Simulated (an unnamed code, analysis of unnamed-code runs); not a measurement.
# Vibrations at H_i in Al2ZnS4 (Fd-3m)

Which modes are local to H_i in Al2ZnS4 (Fd-3m), and how do they shift with mass?

Calculated with the unnamed code; plane-wave PAW DFT, PBEsol; finite-displacement force constants among the atoms nearest to a defect, the others at rest; PAW set soft_1.

## Step 1: The structure

The cell holds 57 atoms: 16 Al, 8 Zn, 32 S and 1 H. Cell: a = 9.974 Å, b = 9.974 Å, c = 9.974 Å, α = 90.0°, β = 90.0°, γ = 90.0°. It derives from Al2ZnS4 (space group Fd-3m). Nearest the centre at fractional (0.317, 0.683, 0.683): H57 at 0.65 Å, S26 at 1.28 Å, Zn18 at 1.97 Å, S54 at 2.92 Å, S50 at 2.97 Å, S34 at 2.98 Å, Al1 at 3.30 Å, Al6 at 3.30 Å. The cell carries charge +1.

The cell's shortest repeat is 10.0 Å.

## Step 2: Vibrational modes, charge +1

Forces under small displacements give the force constants. A mode that lives on the defect needs only the atoms around it, at up to six displacements each.

The 5 atoms nearest to the defect's light atom are displaced in turn, the others stay at rest.

Contents of phon.qp1/input.yaml:

```yaml
crystal:
  lattice:
    - [9.97351626, 0.0, 0.0]
    - [0.0, 9.97351626, 0.0]
    - [0.0, 0.0, 9.97351626]
  atoms:
    - { symbol: Al, position: [0.38075096501, 0.36473537878, 0.61895465078] }
    - { symbol: Al, position: [0.37777514688, 0.87764683388, 0.12613316502] }
    - { symbol: Al, position: [0.87678941303, 0.37561086645, 0.12320143458] }
    - { symbol: Al, position: [0.87407361519, 0.87778493024, 0.62239643807] }
    - { symbol: Al, position: [0.37847030819, 0.1277621733, 0.87528326391] }
    - { symbol: Al, position: [0.37240328385, 0.62243247174, 0.36238579445] }
    - { symbol: Al, position: [0.87569416026, 0.1253998353, 0.37365009831] }
    - { symbol: Al, position: [0.87501286972, 0.62473366031, 0.87598665942] }
    - { symbol: Al, position: [0.12475196894, 0.1276515513, 0.62164206219] }
    - { symbol: Al, position: [0.12421554675, 0.62466060369, 0.12510389758] }
    - { symbol: Al, position: [0.62640182933, 0.1254847303, 0.12438501808] }
    - { symbol: Al, position: [0.63864841654, 0.6227958488, 0.62757595321] }
    - { symbol: Al, position: [0.12728499745, 0.37015780813, 0.87275625193] }
    - { symbol: Al, position: [0.12577976733, 0.87569662042, 0.36825748899] }
    - { symbol: Al, position: [0.62698842068, 0.37407681751, 0.3729617388] }
    - { symbol: Al, position: [0.63185180292, 0.87575732741, 0.87434764726] }
    - { symbol: Zn, position: [0.2502557517, 0.24960317923, 0.2472217597] }
    - { symbol: Zn, position: [0.20592673494, 0.80203200836, 0.79456449455] }
    - { symbol: Zn, position: [0.75261742192, 0.24987543347, 0.74972814213] }
    - { symbol: Zn, position: [0.7488647727, 0.74953791077, 0.25130928695] }
    - { symbol: Zn, position: [-0.00074594574, 0.00288491271, 0.00085585205] }
    - { symbol: Zn, position: [0.00175735627, 0.49756898668, 0.49770598369] }
    - { symbol: Zn, position: [0.50238967985, -0.00237066932, 0.49757005339] }
    - { symbol: Zn, position: [0.5020588426, 0.49778535724, -0.00177421001] }
    - { symbol: S, position: [0.38586793857, 0.11756913193, 0.11542412944] }
    - { symbol: S, position: [0.39000333458, 0.60664240471, 0.60870410079] }
    - { symbol: S, position: [0.88451283515, 0.11765776434, 0.61423280739] }
    - { symbol: S, position: [0.88375602978, 0.61628412491, 0.11631189844] }
    - { symbol: S, position: [0.36794793099, 0.36663716549, 0.86123154007] }
    - { symbol: S, position: [0.36609177059, 0.86373860981, 0.36473461564] }
    - { symbol: S, position: [0.86729099891, 0.36622970793, 0.36358155022] }
    - { symbol: S, position: [0.86982781967, 0.86610811883, 0.86427072922] }
    - { symbol: S, position: [0.38581282641, 0.38265348128, 0.37962178689] }
    - { symbol: S, position: [0.38828196362, 0.88862378417, 0.88684402809] }
    - { symbol: S, position: [0.88764739676, 0.38469750142, 0.88230344518] }
    - { symbol: S, position: [0.88556546742, 0.8840111626, 0.38241808182] }
    - { symbol: S, position: [0.3672539753, 0.12934368511, 0.63284852186] }
    - { symbol: S, position: [0.36627911347, 0.63510227758, 0.12730323438] }
    - { symbol: S, position: [0.86661299344, 0.13528075551, 0.13342168181] }
    - { symbol: S, position: [0.8733158349, 0.63518536869, 0.63387469995] }
    - { symbol: S, position: [0.1385658586, 0.36639488952, 0.63197390029] }
    - { symbol: S, position: [0.13585226205, 0.86606668629, 0.1302122946] }
    - { symbol: S, position: [0.63642341954, 0.36635400856, 0.13263185144] }
    - { symbol: S, position: [0.63537075158, 0.86376192318, 0.63394735894] }
    - { symbol: S, position: [0.1363308247, 0.13182146113, 0.86377533351] }
    - { symbol: S, position: [0.13454428199, 0.6343342123, 0.36408284695] }
    - { symbol: S, position: [0.63539729515, 0.13353768643, 0.36473022743] }
    - { symbol: S, position: [0.63591685193, 0.63439190329, 0.86530276484] }
    - { symbol: S, position: [0.11768604279, 0.38464360568, 0.11239923288] }
    - { symbol: S, position: [0.11336574131, 0.88859140705, 0.61205241576] }
    - { symbol: S, position: [0.62007440777, 0.38327116609, 0.61430038483] }
    - { symbol: S, position: [0.61773538356, 0.88402938829, 0.11460166528] }
    - { symbol: S, position: [0.11659756594, 0.11562725054, 0.38163007685] }
    - { symbol: S, position: [0.11547384184, 0.61690777202, 0.88457057202] }
    - { symbol: S, position: [0.61843506344, 0.11573664363, 0.88343660754] }
    - { symbol: S, position: [0.61229992695, 0.61566966838, 0.38797436043] }
    - { symbol: H, position: [0.29075698858, 0.62578259535, 0.70125001597] }
  host:
    repeats: [1, 1, 1]
    atoms:
      - { symbol: Al, position: [0.375, 0.375, 0.625] }
      - { symbol: Al, position: [0.375, 0.875, 0.125] }
      # ... 54 more atoms of the perfect host
total_charge: 1
basis:
  ecutwfc: 420
  xc_grid: 2
hamiltonian:
  xc: pbesol
  pseudopotentials: { kind: paw, paw: { folder: soft_1 }, xc_functional: pbe }
kpoints:
  mp_grid: { grid: [1, 1, 1] }
scf:
  occupations: { method: fermi_dirac, width: 0.01 }
  max_iter: 60
output: {}
checkpoint:
  read: "../qp1.relax_smeared.run"
  write: "../phon.qp1.run"
  compress: false
  write_wavefunctions: false
  write_every: 100000
phonons:
  supercell: [1, 1, 1]
  displaced_sites: [0, 17, 25, 53, 56]
```

The run is started by

```
$ dft run input.yaml --threads 4 --pin off --max-ram 7536MiB --backend cpu --events-out ev --progress --plain --runs-dir out
```

Numbers of over 12 decimals in the logs are rounded to 6 here.

What it wrote:

```text
[... repeated set-up lines and file paths are left out, and long positions are rounded to six places ...]
Engine: dft, aarch64-unknown-linux-gnu
Pseudopotentials: kind: paw
Pseudopotential: Al, paw, valence charge 3, recommended cutoff 420 eV (normal), soft_1/Al.paw
Pseudopotential: Zn, paw, valence charge 12, recommended cutoff 420 eV (normal), soft_1/Zn.paw
Pseudopotential: S, paw, valence charge 6, recommended cutoff 420 eV (normal), soft_1/S.paw
Pseudopotential: H, paw, valence charge 1, recommended cutoff 420 eV (normal), soft_1/H.paw
Functional definition: PBEsol
  exchange = pbesol_x
  correlation = pbesol_c
Crystal: 57 atoms, lattice volume = 992.076 Å³
Basis set: ecut = 420 eV, 19381 PW (Γ), exchange–correlation on 144×144×144 points (8 copies of the dense FFT grid, shifted against one another)
Bands: 225, of which v1, the nominal top of the filled ones, is band 168 counted from 1 (167 counted from 0)
Symmetry: 1 space group operations
k-points: 1
Non-local potential: Al, projectors of the file, l = 0: 2, l = 1: 2, l = 2: 1
Non-local potential: Zn, projectors of the file, l = 0: 2, l = 1: 2, l = 2: 3, l = 3: 1
Non-local potential: S, projectors of the file, l = 0: 2, l = 1: 2, l = 2: 1
Non-local potential: H, projectors of the file, l = 0: 2, l = 1: 1
PAW form: soft (Blöchl's): semilocal exchange-correlation on the pseudo side does not see the compensation charge
PAW frozen core: Al, regenerated for the run's functional, and the local potential with it (the file was generated under x = pbe(κ = 0.804, μ = 0.219515), c = pbe(β = 0.066725))
PAW frozen core: Zn, regenerated for the run's functional, and the local potential with it (the file was generated under x = pbe(κ = 0.804, μ = 0.219515), c = pbe(β = 0.066725))
PAW frozen core: S, regenerated for the run's functional, and the local potential with it (the file was generated under x = pbe(κ = 0.804, μ = 0.219515), c = pbe(β = 0.066725))
PAW one-centre angular grid: Al, 110 points (default); XC on 64 Gauss nodes
PAW one-centre angular grid: Zn, 590 points (default); XC on 64 Gauss nodes
PAW one-centre angular grid: S, 110 points (default); XC on 64 Gauss nodes
PAW one-centre angular grid: H, 110 points (default); XC on 64 Gauss nodes
Initial density: read from a saved state, or passed on in memory by an earlier SCF of this step, an earlier step, the calling program or the single point that the run made first
Stability of the state it starts from, as read at its close in the unpolarized treatment: not read negative (Ritz values of 1 − χ₀K, real part plus size of imaginary part, from 1.1 to 1.2, by its mixing steps under no symmetry)
Initial wavefunctions: those read from a saved state, or passed on in memory by an earlier step or the calling program
Functional: x = pbesol(κ = 0.804, μ = 0.123457), c = pbesol(β = 0.046)
iter 1 solved again at ethr=6.19e-12 eV; its pass at ethr=3.10e-3 eV (dr2=2.08e-8 eV) is discarded
SCF iter   1: F=—  HF=-63036.299313 eV  |F-HF|=—  |Δ(HF+E_count)|=         —  Δρ=1.01e-6  dr2=2.07e-8  ethr=6.19e-12  ⟨swp⟩=3.0  Hψ=631  notcnv=0
preconditioner: auto → Resta (q_TF=auto, 2.278 Å⁻¹)  ε∞=5.1  [insulator: Δε(μ)=2.077 eV  Ē_g=10.615 eV  σ=0.010 eV  W_gap=1.00  n_scr=202 (ndim 8)  ℏωp=21.6 eV  f_vac=0.001  D(μ)=0.00/eV (n_scr^D=0)  ε∞_Penn≈5.1]
SCF iter   2: F=—  HF=-63036.299313 eV  |F-HF|=—  |Δ(HF+E_count)|=   5.35e-9  Δρ=6.84e-7  dr2=1.06e-8  ethr=6.16e-12  ⟨swp⟩=2.0  Hψ=322  notcnv=0
SCF iter   3: F=—  HF=-63036.299313 eV  |F-HF|=—  |Δ(HF+E_count)|=   7.28e-9  Δρ=4.85e-7  dr2=1.27e-9  ethr=3.15e-12  ⟨swp⟩=2.0  Hψ=387  notcnv=0
SCF iter   4: F=—  HF=-63036.299313 eV  |F-HF|=—  |Δ(HF+E_count)|=  4.44e-10  Δρ=1.40e-7  dr2=1.44e-10  ethr=1.00e-12  ⟨swp⟩=2.0  Hψ=288  notcnv=0
SCF iter   5: F=—  HF=-63036.299313 eV  |F-HF|=—  |Δ(HF+E_count)|=  3.64e-11  Δρ=1.27e-7  dr2=8.76e-11  ethr=1.00e-12  ⟨swp⟩=5.0  Hψ=806  notcnv=0
[...]
eigensolver tolerance schedule calibrated: the retry pair's looser diagonalisation under-reported the residual by θ = 0.67 (0.11/decade); [...]
[...]
SCF 10 converged in 9 iterations: F = -63036.299287 eV  dr2 = 3.34e-12
[...]
SCF 11 converged in 10 iterations: F = -63036.299290 eV  dr2 = 3.55e-13
[...]
eigensolver tolerance schedule calibrated: the retry pair's looser diagonalisation under-reported the residual by θ = 0.65 (0.11/decade); [...]
[...]
SCF 12 converged in 9 iterations: F = -63036.299281 eV  dr2 = 5.13e-12
[...]
SCF 13 converged in 10 iterations: F = -63036.299294 eV  dr2 = 2.79e-13
[...]
SCF 14 converged in 9 iterations: F = -63036.299269 eV  dr2 = 5.51e-12
[...]
SCF 27 converged in 10 iterations: F = -63036.299234 eV  dr2 = 9.62e-14
[...]
SCF 28 converged in 8 iterations: F = -63036.299298 eV  dr2 = 2.31e-12
[...]
SCF 29 converged in 10 iterations: F = -63036.299291 eV  dr2 = 8.80e-14
[...]
SCF 30 converged in 8 iterations: F = -63036.299273 eV  dr2 = 4.42e-12
[...]
SCF 31 converged in 10 iterations: F = -63036.299246 eV  dr2 = 7.59e-14
SCF converged after 6 iterations
Free energy (F): -63036.299313 eV
Harris-Foulkes:  -63036.299313 eV  (|F-HF|=7.28e-12)
Internal energy: -63036.299313 eV  (E = F + TS)
E sigma→0 (E₀):  -63036.299313 eV
Fermi energy:    7.275078 eV
--- Per-component energies (eV) ---
  E_band       = 303.058305
  E_kinetic    = 5012.883211
  E_local      = -22240.765831  (includes V_loc(G=0)·N_el)
  E_nonlocal   = 7814.848969
  E_hartree    = 8502.338425
  E_xc         = -4073.765696
  E_vxc        = -3572.753511  (∫ρ·V_xc dr)
  E_paw        = -41135.134730  (= ΣΔE_a)
  E_vpaw       = -3715.828242  (= ΣTr[D̂ρ^β])
  E_aug_tail   = -0.002865  (compensation charges beyond the density's cutoff)
  E_ewald      = -16925.368248
  E_core_change = 8.667452  (= ΣΔE_core)
  E_smearing   = -0.000000  (= −TS)
  E_closure    = 0.000000  (closes the sum)
  E_deformation_potential = 13.411803  (in the stress; not in F)
  Σ components = -63036.299313   (vs F -63036.299313, Δ=0.00e0)
--- Forces (eV/Å), atoms counted from 1 ---
  atom   1  Al     0.00369865    -0.00216361    -0.00270418
  atom   2  Al     0.00027755     0.00118484     0.00005529
  [... 3 atoms left out ...]
  atom   6  Al    -0.00106801     0.00025276    -0.00523159
  [... 5 atoms left out ...]
  atom  12  Al    -0.00587081    -0.00183234    -0.00171175
  [... 5 atoms left out ...]
  atom  18  Zn    -0.00042526    -0.00052837    -0.00264821
  [... 7 atoms left out ...]
  atom  26  S      0.00851228     0.00141885     0.00534297
  [... 2 atoms left out ...]
  atom  29  S      0.00001294    -0.00007323     0.00066396
  [... 4 atoms left out ...]
  atom  34  S      0.00165791     0.00063479     0.00043640
  [... 15 atoms left out ...]
  atom  50  S      0.00087338     0.00034837    -0.00119268
  [... 3 atoms left out ...]
  atom  54  S      0.00012932    -0.00452412     0.00087927
  [... 2 atoms left out ...]
  atom  57  H     -0.00370390     0.00052634     0.00304061
  max |Σ_I F_I| component: 2.43e-7 eV/Å
--- Band table (eV) ---
  k-point 0: bands = ["-7.7659", "-7.2499", "-6.8876", "-6.8844", [... 217 left out ...] "13.5341", "13.5543", "13.5651", "13.6246"]
--- Phonons: 30 displaced members + reference (amplitude 0.0025 Å, Σ member SCF iterations 283) ---
  symmetry images taken by strict's conditions (phonons.symmetry_images: auto; settled by no image being taken that strict refuses)
  force constants formed among 5 of 57 sites (Al 0, Zn 17, S 25, S 53, H 56); the other 52 at rest. The modes move the named sites alone.
  the frequencies, the zero-point energy and the sums are of the block with the acoustic sum rule laid on its rows. Row sums over every site: 1.1e-4 eV/Å² at the most
  transpose residual: 5.6e-5 eV/Å²
  largest component of a force at the reference: 8.5e-3 eV/Å on a named site, 5.9e-3 eV/Å on a site at rest
  frequencies among the named sites at Γ of the cell (cm⁻¹): 59.21 136.57 165.30 181.07 199.77 226.05 247.04 247.80 287.61 299.00 359.85 365.92 421.76 541.52 2414.56
  unstable modes among the named sites: 0
  frequencies as built, with no sum rule (cm⁻¹): 59.21 136.57 165.30 181.07 199.77 226.05 247.04 247.80 287.61 299.00 359.85 365.92 421.76 541.53 2414.55
  zero-point energy: 0.381439 eV/cell   skipped modes (ω ≤ 0): 0
  not written: the harmonic force-constant file, the file of eigenvectors (these modes' are written with the force constants), the density of states and the dispersion, which are of every site
```

Elapsed: 2.4 min, on 4 threads of Arm Neoverse V2, shared host; peak memory 1.1 GiB; 9.4 min of CPU time.

Frequencies (cm⁻¹): 59, 137, 165, 181, 200, 226, 247, 248, 288, 299, 360, 366, 422, 542, 2415.

The highest modes, neighbours within 0.3 cm⁻¹ together, with the atoms that hold the largest share of the mass-weighted motion:

```csv
mode (cm⁻¹),modes,mostly on,share
2415,1,H57,0.97
542,1,H57,0.90
422,1,H57,0.64
366,1,S54,0.71
360,1,Al1,0.75
299,1,Al1,0.94
288,1,Al1,0.99
248,1,S54,0.99
247,1,S54,0.98
226,1,Zn18,0.98
200,1,S26,0.90
181,1,S26,0.80
```

Displacements in the mode at 2415 cm⁻¹, the longest set to 1:

```csv
atom,x,y,z
H57,-0.72,0.17,0.67
S26,0.02,0.00,-0.02
```

The same force constants with one atom's mass changed (harmonic; one of equivalent atoms and modes; a selection: the three modes with most weight on each atom were tried, and rows pass where the shift fits the atom's share). 0.113 u is the muon, whose zero-point motion makes the harmonic value poor.

```csv
atom,mass (u),new mass (u),mode (cm⁻¹),with the new mass (cm⁻¹),old over new
H57,1.008,0.113,2415,7102,0.340
H57,1.008,2.014,2415,1734,1.392
H57,1.008,2.014,542,405,1.337
H57,1.008,2.014,422,351,1.201
H57,1.008,3.016,2415,1438,1.679
H57,1.008,3.016,542,354,1.529
S54,32.060,33.968,366,362,1.012
S54,32.060,33.968,248,241,1.029
S54,32.060,33.968,247,240,1.029
S26,32.060,33.968,200,195,1.027
S26,32.060,33.968,181,177,1.023
S26,32.060,33.968,137,134,1.019
```

## Step 3: Results

```
atoms displaced      : 5
highest modes        : 2415, 542, 422, 366 cm⁻¹
highest mode lies on : H57, share 0.97
```

The highest mode among the displaced atoms lies at 2415 cm⁻¹, with a share of 0.97 on H57. More than 3 % above the host's highest zone-centre mode (472 cm⁻¹, from a linear-response run of the host's unit cell, which may be at another functional or a lower cutoff, so it is good to some per cent) lie 2415 cm⁻¹ (H57), 542 cm⁻¹ (H57). A mode above the host's spectrum can't spread into the crystal, and holding atoms can only lower the highest mode, so that one is local unless the host has higher modes off the zone centre. In the relaxed cell the nearest neighbours of H57 are S26 at 1.37 Å, Zn18 at 2.16 Å and S54 at 2.53 Å. Deuterium moves the 2415 cm⁻¹ mode to 1734 cm⁻¹, a ratio of 1.392 against √2 = 1.414 for a hydrogen on a fixed wall. These values are harmonic: anharmonicity lowers a free stretch of hydrogen by some per cent, and for hydrogen in a short hydrogen bond or a bridge it is much larger. Limits: harmonic modes at zero temperature, the far atoms held, one cell of 57 atoms sampled at the zone centre, and PBEsol's own bond lengths, which move frequencies by a few per cent.

[Logs are printed without paths, hosts, clocks, repeated set-up lines and the standing remarks that a program may print on its own settings, such as how far it seeks lower states.]

[Hosts, paths, dates, database ids (printed as entryN), source tags and the programs' standing remarks are cut or masked in the printed files.]

[For some hosts the program warned that the k-mesh of the response run may be too coarse for force constants and the static dielectric constant; such warnings are not shown here.]
